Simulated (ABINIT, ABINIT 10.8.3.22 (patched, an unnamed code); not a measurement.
# Quasiparticle gap of LiCl (Fm-3m) in ABINIT

Wanted: ground state, empty states, screening and self-energy for LiCl (Fm-3m).

Method: LDA and many-body steps on it, plane waves, in ABINIT 10.8.3.22 (patched build).

The database entry behind the starting cell differs from later determinations by our own check (0.1 to 0.3 % short, probably kX units), so it need not match the best structure at ambient conditions.

### Step 1. The structure

It takes space group Fm-3m (No. 225, cubic). Conventional cell: a = 5.130 Å, b = 5.130 Å, c = 5.130 Å, α = 90.00°, β = 90.00°, γ = 90.00°. Nearest to Li lie 6 Cl at 2.56 Å. Cl has 6 Li at 2.56 Å nearest. Farther neighbours and most contacts between anions are not listed.

The cell and positions come from the Crystallography Open Database and are kept as given unless a step says otherwise.

### Step 2. Ground state

This step: ABINIT 10.8.3.22 (patched build); DFT, LDA, plane waves, norm-conserving pseudopotentials.

The ground-state density comes first.

run.abi reads:

```
acell 3*1.0 Angstrom
rprim 
  0.000000000000 2.564770000000 2.564770000000
  2.564770000000 0.000000000000 2.564770000000
  2.564770000000 2.564770000000 -0.000000000000
ntypat 2
znucl 3 17
natom 2
typat 1 2
xred 
  0.000000000000 0.000000000000 0.000000000000
  0.500000000000 0.500000000000 0.500000000000
pp_dirpath "pseudos"
pseudos "Li.upf, Cl.upf"
ecut 33
ngkpt 8 8 8
nshiftk 1
shiftk 0 0 0
kptopt 1
chksymbreak 0
nband 10
occopt 1
tolvrs 1e-10
nstep 60
prtwf 0
optforces 0
optstress 0
indata_prefix "in"
outdata_prefix "out"
tmpdata_prefix "tmp"
```

Command:

```
$ abinit run.abi > log
```

Numbers of over 12 decimals in the logs are rounded to 6 here.

Log:

```text
.Version 10.8.3.22 of ABINIT. v10.8.2 released Aug 2026.

 Symmetries : space group Fm -3 m (#225); Bravais cF (face-center cubic)
================================================================================
 Values of the parameters that define the memory need of the present run
     intxc =       0    ionmov =       0      iscf =       7    lmnmax =       6
     lnmax =       6     mgfft =      36  mpssoang =       3    mqgrid =    3001
     natom =       2  nloc_mem =       1    nspden =       1   nspinor =       1
    nsppol =       1      nsym =      48    n1xccc =    2501    ntypat =       2
    occopt =       1   xclevel =       1
-    mband =          10        mffmem =           1         mkmem =          29
       mpw =        2076          nfft =       46656          nkpt =          29
================================================================================
  Rough estimation (10% accuracy) of disk space for files :
================================================================================

--------------------------------------------------------------------------------
------------- Echo of variables that govern the present computation ------------
--------------------------------------------------------------------------------
 -outvars: echo values of preprocessed input variables --------
            acell      1.8897261259E+00  1.8897261259E+00  1.8897261259E+00 Bohr

      chksymbreak           0
             ecut      3.30000000E+01 Hartree
-          fftalg         112

              ixc       -1012
              kpt      0.00000000E+00  0.00000000E+00  0.00000000E+00
                       1.25000000E-01  0.00000000E+00  0.00000000E+00
                       2.50000000E-01  0.00000000E+00  0.00000000E+00
                       3.75000000E-01  0.00000000E+00  0.00000000E+00
                       5.00000000E-01  0.00000000E+00  0.00000000E+00
                       1.25000000E-01  1.25000000E-01  0.00000000E+00
                       2.50000000E-01  1.25000000E-01  0.00000000E+00
                       3.75000000E-01  1.25000000E-01  0.00000000E+00
                       5.00000000E-01  1.25000000E-01  0.00000000E+00
   [... 18 further rows ...]
                      -3.75000000E-01  5.00000000E-01  1.25000000E-01
                      -2.50000000E-01  5.00000000E-01  2.50000000E-01
         kptrlatt        8    0    0      0    8    0      0    0    8
          kptrlen      5.48342967E+01
P           mkmem          29
            natom           2
            nband          10
            ngfft          36      36      36
             nkpt          29
            nstep          60
             nsym          48
           ntypat           2
              occ      2.000000  2.000000  2.000000  2.000000  2.000000  0.000000
                       0.000000  0.000000  0.000000  0.000000
        optforces           0
        optstress           0
            prtwf           0
            rprim      0.0000000000E+00  2.5647700000E+00  2.5647700000E+00
[...]
spgroup         225

           tolvrs      1.00000000E-10

             xred      0.0000000000E+00  0.0000000000E+00  0.0000000000E+00
[...]
znucl        3.00000   17.00000

================================================================================

 chkinp: Checking input parameters for consistency.

================================================================================
== DATASET  1 ==================================================================
-   mpi_nproc: 1, omp_nthreads: -1 (-1 if OMP is not activated)

--- !DatasetInfo
iteration_state: {dtset: 1, }
dimensions: {natom: 2, nkpt: 29, mband: 10, nsppol: 1, nspinor: 1, nspden: 1, mpw: 2076, }
cutoff_energies: {ecut:  33.0, pawecutdg:  -1.0, }
electrons: {nelect:   1.00000000E+01, charge:   0.00000000E+00, occopt:   1.00000000E+00, tsmear:   1.00000000E-02, }

 Real(R)+Recip(G) space primitive vectors, cartesian coordinates (Bohr,Bohr^-1):
 R(1)=  0.0000000  4.8467129  4.8467129  G(1)= -0.1031627  0.1031627  0.1031627
 R(2)=  4.8467129  0.0000000  4.8467129  G(2)=  0.1031627 -0.1031627  0.1031627
 R(3)=  4.8467129  4.8467129  0.0000000  G(3)=  0.1031627  0.1031627 -0.1031627
 Unit cell volume ucvol=  2.2770464E+02 bohr^3
 Angles (23,13,12)=  6.00000000E+01  6.00000000E+01  6.00000000E+01 degrees

 getcut: wavevector=  0.0000  0.0000  0.0000  ngfft=  36  36  36
         ecut(hartree)=     33.000   => boxcut(ratio)=   2.03104

--- Pseudopotential description ------------------------------------------------
- Li Generated using ONCVPSP code by D. R. Hamann
-  3.00000   3.00000  180309                  znucl, zion, pspdat
12 -1012 1 -1 1944                            pspcod,pspxc,lmax,lloc,mmax
     nproj     2     2     0
  pspatm : epsatm=    2.61415252
         --- l  ekb(1:nproj) -->
[...]
pspatm: atomic psp has been read  and splines computed

- Cl Generated using ONCVPSP code by D. R. Hamann
- 17.00000   7.00000  180309                  znucl, zion, pspdat
12 -1012 2 -1 1016                            pspcod,pspxc,lmax,lloc,mmax
     nproj     2     2     2
  pspatm : epsatm=    8.88507506
         --- l  ekb(1:nproj) -->
[...]
2   -2.920207   -0.831515
 pspatm: atomic psp has been read  and splines computed

   1.14992276E+02                                ecore*ucvol(ha*bohr**3)
--------------------------------------------------------------------------------

_setup2: Arith. and geom. avg. npw (full set) are    2061.986    2061.975

================================================================================

--- !BeginCycle
iteration_state: {dtset: 1, }
solver: {iscf: 7, nstep: 60, nline: 4, wfoptalg: 0, }
tolerances: {tolvrs: 1.00E-10, }

     iter   Etot(hartree)      deltaE(h)  residm     vres2
 ETOT  1  -23.641098536152    -2.364E+01 9.250E-02 1.535E+01
 ETOT  2  -23.652893611482    -1.180E-02 5.402E-03 1.514E+00
 ETOT  3  -23.653220055011    -3.264E-04 5.006E-04 3.349E-02
 ETOT  4  -23.653223012686    -2.958E-06 3.313E-04 7.003E-04
 ETOT  5  -23.653223039321    -2.664E-08 1.223E-04 1.371E-06
 ETOT  6  -23.653223039481    -1.601E-10 1.546E-04 7.959E-08
 ETOT  7  -23.653223039489    -8.217E-12 5.053E-05 4.194E-10
 ETOT  8  -23.653223039489     9.592E-14 6.118E-05 3.813E-12

 At SCF step    8       vres2   =  3.81E-12 < tolvrs=  1.00E-10 =>converged.

--- !ResultsGS
iteration_state: {dtset: 1, }
comment   : Summary of ground state results
lattice_vectors:
- [  0.0000000,   4.8467129,   4.8467129, ]
- [  4.8467129,   0.0000000,   4.8467129, ]
- [  4.8467129,   4.8467129,  -0.0000000, ]
lattice_lengths: [   6.85429,    6.85429,    6.85429, ]
lattice_angles: [ 60.000,  60.000,  60.000, ] # degrees, (23, 13, 12)
lattice_volume:   2.2770464E+02
convergence: {deltae:  9.592E-14, res2:  3.813E-12, residm:  6.118E-05, diffor:  0.000E+00, }
etotal    :  -2.36532230E+01
entropy   :   0.00000000E+00
fermie    :   3.01875738E-03
cartesian_stress_tensor: null
pressure_GPa: null
xred      :
- [  0.0000E+00,   0.0000E+00,   0.0000E+00, Li]
- [  5.0000E-01,   5.0000E-01,   5.0000E-01, Cl]
cartesian_forces: null
force_length_stats: {min: null, max: null, mean: null, }

 Integrated electronic density in atomic spheres:
 ------------------------------------------------
 Atom  Sphere_radius  Integrated_density
    1        2.00000          2.18047985
    2        2.00000          5.05706502
================================================================================

 ----iterations are completed or convergence reached----

 Mean square residual over all n,k,spin=   38.223E-08; max=  61.179E-06
 reduced coordinates (array xred) for    2 atoms
       0.000000000000      0.000000000000      0.000000000000
       0.500000000000      0.500000000000      0.500000000000
 rms dE/dt=  0.0000E+00; max dE/dt=  0.0000E+00; dE/dt below (all hartree)
    1       0.000000000000      0.000000000000      0.000000000000
    2       0.000000000000      0.000000000000      0.000000000000

 cartesian coordinates (angstrom) at end:
    1      0.000000     0.000000     0.000000
    2      2.564770     2.564770     2.564770
 length scales=  1.889726125908  1.889726125908  1.889726125908 bohr
              =  1.000000000000  1.000000000000  1.000000000000 angstroms
 prteigrs : about to open file out_EIG
 Fermi (or HOMO) energy (hartree) =   0.00302   Average Vxc (hartree)=  -0.33947
 Eigenvalues (hartree) for nkpt=  29  k points:
 kpt#   1, nband= 10, wtk=  0.00195, kpt=  0.0000  0.0000  0.0000 (reduced coord)
  -1.55651   -0.48741    0.00302    0.00302    0.00302    0.22311    0.42866    0.42866
   0.42866    0.52251
 prteigrs : prtvol=0 or 1, do not print more k-points.

--- !EnergyTerms
iteration_state     : {dtset: 1, }
comment             : Components of total free energy in Hartree
kinetic             :  1.06959156467139E+01
hartree             :  3.74957798508215E+00
xc                  : -6.08154607058946E+00
Ewald energy        : -1.60774317274495E+01
psp_core            :  5.05006299991452E-01
local_psp           : -1.42268650828222E+01
non_local_psp       : -2.21788009041570E+00
total_energy        : -2.36532230394894E+01
total_energy_eV     : -6.43636988089882E+02
band_energy         : -4.31621796700374E+00

== END DATASET(S) ==============================================================
================================================================================

 -outvars: echo values of variables after computation  --------
           etotal     -2.3653223039E+01
            nband          10
             nkpt          29
          spgroup         225
 [... the other variables as echoed above ...]

 Calculation completed.
```

Elapsed: 15 s, on 1 MPI rank of Arm Neoverse V1, shared host; peak memory 0.07 GiB.

Numbers from this step:

```yaml
total_energy: -643.6370 eV
gap: 5.989 eV
k_of_the_valence_top: 0, 0, 0
k_of_the_conduction_bottom: 0, 0, 0
least_direct_gap: 5.989 eV
```

The gap is direct, at Γ.

### Step 3. Bands along the symmetry lines

The cheap functional maps the bands first; the places of the edges decide which points the dearer methods must see.

run.abi reads:

```
acell 3*1.0 Angstrom
rprim 
  0.000000000000 2.564770000000 2.564770000000
  2.564770000000 0.000000000000 2.564770000000
  2.564770000000 2.564770000000 -0.000000000000
ntypat 2
znucl 3 17
natom 2
typat 1 2
xred 
  0.000000000000 0.000000000000 0.000000000000
  0.500000000000 0.500000000000 0.500000000000
pp_dirpath "pseudos"
pseudos "Li.upf, Cl.upf"
ecut 33
iscf -2
irdden 1
kptopt 0
nkpt 50
kpt 
  0.00000000 0.00000000 0.00000000
  0.06250000 0.00000000 0.06250000
  0.12500000 0.00000000 0.12500000
  0.18750000 0.00000000 0.18750000
  0.25000000 0.00000000 0.25000000
  0.31250000 0.00000000 0.31250000
  0.37500000 0.00000000 0.37500000
  0.43750000 0.00000000 0.43750000
  0.50000000 0.00000000 0.50000000
  0.51562500 0.03125000 0.51562500
  0.53125000 0.06250000 0.53125000
  0.54687500 0.09375000 0.54687500
  0.56250000 0.12500000 0.56250000
  0.57812500 0.15625000 0.57812500
  0.59375000 0.18750000 0.59375000
  0.60937500 0.21875000 0.60937500
  0.62500000 0.25000000 0.62500000
  0.37500000 0.37500000 0.75000000
  0.32812500 0.32812500 0.65625000
  0.28125000 0.28125000 0.56250000
  0.23437500 0.23437500 0.46875000
  0.18750000 0.18750000 0.37500000
  0.14062500 0.14062500 0.28125000
  0.09375000 0.09375000 0.18750000
  0.04687500 0.04687500 0.09375000
  0.00000000 0.00000000 0.00000000
  0.06250000 0.06250000 0.06250000
  0.12500000 0.12500000 0.12500000
  0.18750000 0.18750000 0.18750000
  0.25000000 0.25000000 0.25000000
  0.31250000 0.31250000 0.31250000
  0.37500000 0.37500000 0.37500000
  0.43750000 0.43750000 0.43750000
  0.50000000 0.50000000 0.50000000
  0.50000000 0.46875000 0.53125000
  0.50000000 0.43750000 0.56250000
  0.50000000 0.40625000 0.59375000
  0.50000000 0.37500000 0.62500000
  0.50000000 0.34375000 0.65625000
  0.50000000 0.31250000 0.68750000
  0.50000000 0.28125000 0.71875000
  0.50000000 0.25000000 0.75000000
  0.50000000 0.21875000 0.71875000
  0.50000000 0.18750000 0.68750000
  0.50000000 0.15625000 0.65625000
  0.50000000 0.12500000 0.62500000
  0.50000000 0.09375000 0.59375000
  0.50000000 0.06250000 0.56250000
  0.50000000 0.03125000 0.53125000
  0.50000000 0.00000000 0.50000000
istwfk *1
nband 12
nbdbuf 2
tolwfr 1e-08
nstep 40
prtwf 0
prtvol 0
indata_prefix "in"
outdata_prefix "out"
tmpdata_prefix "tmp"
```

Command:

```
$ abinit run.abi > log
```

Log:

```text
.Version 10.8.3.22 of ABINIT. v10.8.2 released Aug 2026.

 Symmetries : space group Fm -3 m (#225); Bravais cF (face-center cubic)
[... echo of the input left out ...]
== DATASET  1 ==================================================================
-   mpi_nproc: 1, omp_nthreads: -1 (-1 if OMP is not activated)

--- !DatasetInfo
iteration_state: {dtset: 1, }
dimensions: {natom: 2, nkpt: 50, mband: 12, nsppol: 1, nspinor: 1, nspden: 1, mpw: 2085, }
cutoff_energies: {ecut:  33.0, pawecutdg:  -1.0, }
electrons: {nelect:   1.00000000E+01, charge:   0.00000000E+00, occopt:   1.00000000E+00, tsmear:   1.00000000E-02, }

 Real(R)+Recip(G) space primitive vectors, cartesian coordinates (Bohr,Bohr^-1):
 R(1)=  0.0000000  4.8467129  4.8467129  G(1)= -0.1031627  0.1031627  0.1031627
 R(2)=  4.8467129  0.0000000  4.8467129  G(2)=  0.1031627 -0.1031627  0.1031627
 R(3)=  4.8467129  4.8467129  0.0000000  G(3)=  0.1031627  0.1031627 -0.1031627
 Unit cell volume ucvol=  2.2770464E+02 bohr^3
 Angles (23,13,12)=  6.00000000E+01  6.00000000E+01  6.00000000E+01 degrees

 getcut: wavevector=  0.0000  0.0000  0.0000  ngfft=  36  36  36
         ecut(hartree)=     33.000   => boxcut(ratio)=   2.03104

--- Pseudopotential description ------------------------------------------------
- Li Generated using ONCVPSP code by D. R. Hamann
-  3.00000   3.00000  180309                  znucl, zion, pspdat
12 -1012 1 -1 1944                            pspcod,pspxc,lmax,lloc,mmax
     nproj     2     2     0
  pspatm : epsatm=    2.61415252
         --- l  ekb(1:nproj) -->
             0   -4.854561   -1.448487
             1   -2.179236   -0.444438
 pspatm: atomic psp has been read  and splines computed

- Cl Generated using ONCVPSP code by D. R. Hamann
- 17.00000   7.00000  180309                  znucl, zion, pspdat
12 -1012 2 -1 1016                            pspcod,pspxc,lmax,lloc,mmax
     nproj     2     2     2
  pspatm : epsatm=    8.88507506
         --- l  ekb(1:nproj) -->
             0    8.195043    0.715728
[...]
pspatm: atomic psp has been read  and splines computed

--------------------------------------------------------------------------------

================================================================================
 prteigrs : about to open file out_EIG
 Non-SCF case, kpt    1 (  0.00000  0.00000  0.00000), residuals and eigenvalues=
  7.96E-09  7.21E-09  1.41E-09  2.55E-09  5.12E-09  2.96E-09  4.89E-09  7.49E-09
  7.85E-09  6.22E-09  4.06E-05  3.70E-06
 -1.5565E+00 -4.8741E-01  3.0188E-03  3.0188E-03  3.0188E-03  2.2311E-01
  4.2866E-01  4.2866E-01  4.2866E-01  5.2225E-01  5.2314E-01  5.2502E-01
 Non-SCF case, kpt    2 (  0.06250  0.00000  0.06250), residuals and eigenvalues=
  4.23E-09  6.60E-09  1.71E-09  1.17E-09  6.35E-09  1.48E-09  6.60E-09  6.27E-09
  5.81E-09  2.73E-09  3.35E-05  7.15E-09
 -1.5565E+00 -4.8643E-01 -1.8612E-03  1.1805E-03  1.1805E-03  2.3014E-01
[...]
Non-SCF case, kpt    3 (  0.12500  0.00000  0.12500), residuals and eigenvalues=
  1.18E-09  7.93E-09  5.43E-09  1.04E-09  2.69E-09  1.02E-09  7.59E-09  6.80E-09
  5.09E-09  6.46E-09  2.11E-04  1.39E-08
[...]
Non-SCF case, kpt   49 (  0.50000  0.03125  0.53125), residuals and eigenvalues=
[...]
Non-SCF case, kpt   50 (  0.50000  0.00000  0.50000), residuals and eigenvalues=
[...]
-1.5563E+00 -4.5657E-01 -1.0689E-01 -3.8766E-02 -3.8766E-02  2.8169E-01
  2.9533E-01  4.4743E-01  5.0772E-01  5.0772E-01  6.0771E-01  6.6064E-01

--- !ResultsGS
iteration_state: {dtset: 1, }
comment   : Summary of ground state results
lattice_vectors:
- [  0.0000000,   4.8467129,   4.8467129, ]
- [  4.8467129,   0.0000000,   4.8467129, ]
- [  4.8467129,   4.8467129,  -0.0000000, ]
lattice_lengths: [   6.85429,    6.85429,    6.85429, ]
lattice_angles: [ 60.000,  60.000,  60.000, ] # degrees, (23, 13, 12)
lattice_volume:   2.2770464E+02
convergence: {deltae:  0.000E+00, res2:  0.000E+00, residm:  9.875E-09, diffor:  0.000E+00, }
etotal    :  -2.36532230E+01
entropy   :   0.00000000E+00
fermie    :   3.01875738E-03
cartesian_stress_tensor: null
pressure_GPa: null
xred      :
- [  0.0000E+00,   0.0000E+00,   0.0000E+00, Li]
- [  5.0000E-01,   5.0000E-01,   5.0000E-01, Cl]
cartesian_forces: null
force_length_stats: {min: null, max: null, mean: null, }

 Integrated electronic density in atomic spheres:
 ------------------------------------------------
 Atom  Sphere_radius  Integrated_density
[...]
================================================================================

 ----iterations are completed or convergence reached----

 Mean square residual over all n,k,spin=   47.210E-10; max=  98.754E-10
 reduced coordinates (array xred) for    2 atoms
       0.000000000000      0.000000000000      0.000000000000
       0.500000000000      0.500000000000      0.500000000000

 cartesian coordinates (angstrom) at end:
[...]
length scales=  1.889726125908  1.889726125908  1.889726125908 bohr
              =  1.000000000000  1.000000000000  1.000000000000 angstroms
 prteigrs : about to open file out_EIG
 Eigenvalues (hartree) for nkpt=  50  k points:
 kpt#   1, nband= 12, wtk=  1.00000, kpt=  0.0000  0.0000  0.0000 (reduced coord)
[...]
kpt#   2, nband= 12, wtk=  1.00000, kpt=  0.0625  0.0000  0.0625 (reduced coord)
[...]
kpt#   3, nband= 12, wtk=  1.00000, kpt=  0.1250  0.0000  0.1250 (reduced coord)
[...]
kpt#  49, nband= 12, wtk=  1.00000, kpt=  0.5000  0.0313  0.5313 (reduced coord)
  -1.55634   -0.45659   -0.10639   -0.03966   -0.03870    0.28279    0.29700    0.44598
   0.50009    0.50875    0.61496    0.65947
 kpt#  50, nband= 12, wtk=  1.00000, kpt=  0.5000  0.0000  0.5000 (reduced coord)
  -1.55634   -0.45657   -0.10689   -0.03877   -0.03877    0.28169    0.29533    0.44743
   0.50772    0.50772    0.60771    0.66064

== END DATASET(S) ==============================================================
================================================================================

 -outvars: echo values of variables after computation  --------
            nband          12
             nkpt          50
          spgroup         225
 [... the other variables as echoed above ...]

 Calculation completed.
```

Wall time 15 s (1 MPI rank); peak memory 0.07 GiB.

Numbers from this step:

```yaml
gap: 5.985 eV
k_of_the_valence_top: 0.0938, 0.0938, 0.1875
k_of_the_conduction_bottom: 0, 0, 0
least_direct_gap: 5.989 eV
```

The gap is 5.985 eV, −0.004 eV from the run before at this level.

The electronic bands at the labelled points (eV, zero at the top of the highest filled band; v1 is the highest filled band, c1 the lowest empty one):

```tsv
point	v4	v3	v2	v1	c1	c2	c3	c4
Γ	-13.35	0.00	0.00	0.00	5.99	11.58	11.58	11.58
halfway	-12.97	-1.57	-0.61	-0.61	8.24	9.21	9.39	12.16
X	-12.51	-2.99	-1.14	-1.14	7.58	7.95	12.09	13.73
halfway	-12.51	-2.89	-1.37	-1.07	7.69	8.41	11.79	12.76
U	-12.54	-2.57	-1.84	-0.86	7.75	9.63	11.11	11.39
jump to K	-12.54	-2.57	-1.84	-0.86	7.75	9.63	11.11	11.39
halfway	-12.96	-1.77	-0.90	-0.09	7.60	9.76	10.00	10.56
Γ	-13.35	0.00	0.00	0.00	5.99	11.58	11.58	11.58
halfway	-13.07	-1.64	-0.14	-0.14	6.87	10.33	10.33	10.65
L	-12.76	-2.90	-0.26	-0.26	6.39	9.14	9.14	12.66
halfway	-12.65	-2.62	-1.36	-0.60	7.87	9.00	10.19	11.43
W	-12.52	-2.20	-2.20	-1.09	9.26	9.77	10.11	10.11
halfway	-12.51	-2.78	-1.49	-1.12	8.06	8.62	11.50	11.80
X	-12.51	-2.99	-1.14	-1.14	7.58	7.95	12.09	13.73
```

The electronic bands as a text plot (rows in eV, shown from -8.0 to 11.7 only):

```
   11.2 |++++     +     +++      +++++++++++ ++       ++    ++
   10.4 |  +++             ++++++++++    ++++         +++++++
    9.6 |    +++++       ++   +++++          ++++ ++++   ++++
    8.8 |       ++     ++                        ++++++++  +++
    8.0 |     +++++++++++++++++++                     +      ++++
    7.1 |    +                   ++        ++++     ++
    6.3 |++++                      ++++++++    +++++
    5.5 |
    4.7 |
    3.9 |
    3.1 |
    2.2 |
    1.4 |
    0.6 |
   -0.2 |*******            ***************************
   -1.0 |    *  ************  *******      *         ************
   -1.9 |     ****      *********           ***        *******
   -2.7 |         *********                    **********  ******
   -3.5 |
   -4.3 |
   -5.1 |
   -6.0 |
   -6.8 |
   -7.6 |
         Γ           X  U|K            Γ         L        W     X
```

[end of part 1 of 2]

[Paths, hosts, dates, memory and timing lines, banners, echoed tables and standing remarks are left out of the program output.]

[Logs are printed without paths, hosts, clocks, repeated set-up lines and the standing remarks that a program may print on its own settings, such as how far it seeks lower states.]

[Runs of the session that timed out or met a known fault of the program may be left out.]

[Hosts, paths, dates, database ids (printed as entryN), source tags and the programs' standing remarks are cut or masked in the printed files.]

[G0W0 gaps are taken among the corrected bands and points alone; a level outside them can change the order at an edge.]

[Where the unnamed code stands beside ABINIT at settings called matched, ABINIT's density can come from a denser mesh and the files from another edition; pairs whose starting gaps differed by over 0.03 eV were left out, so agreement reads better than it is.]
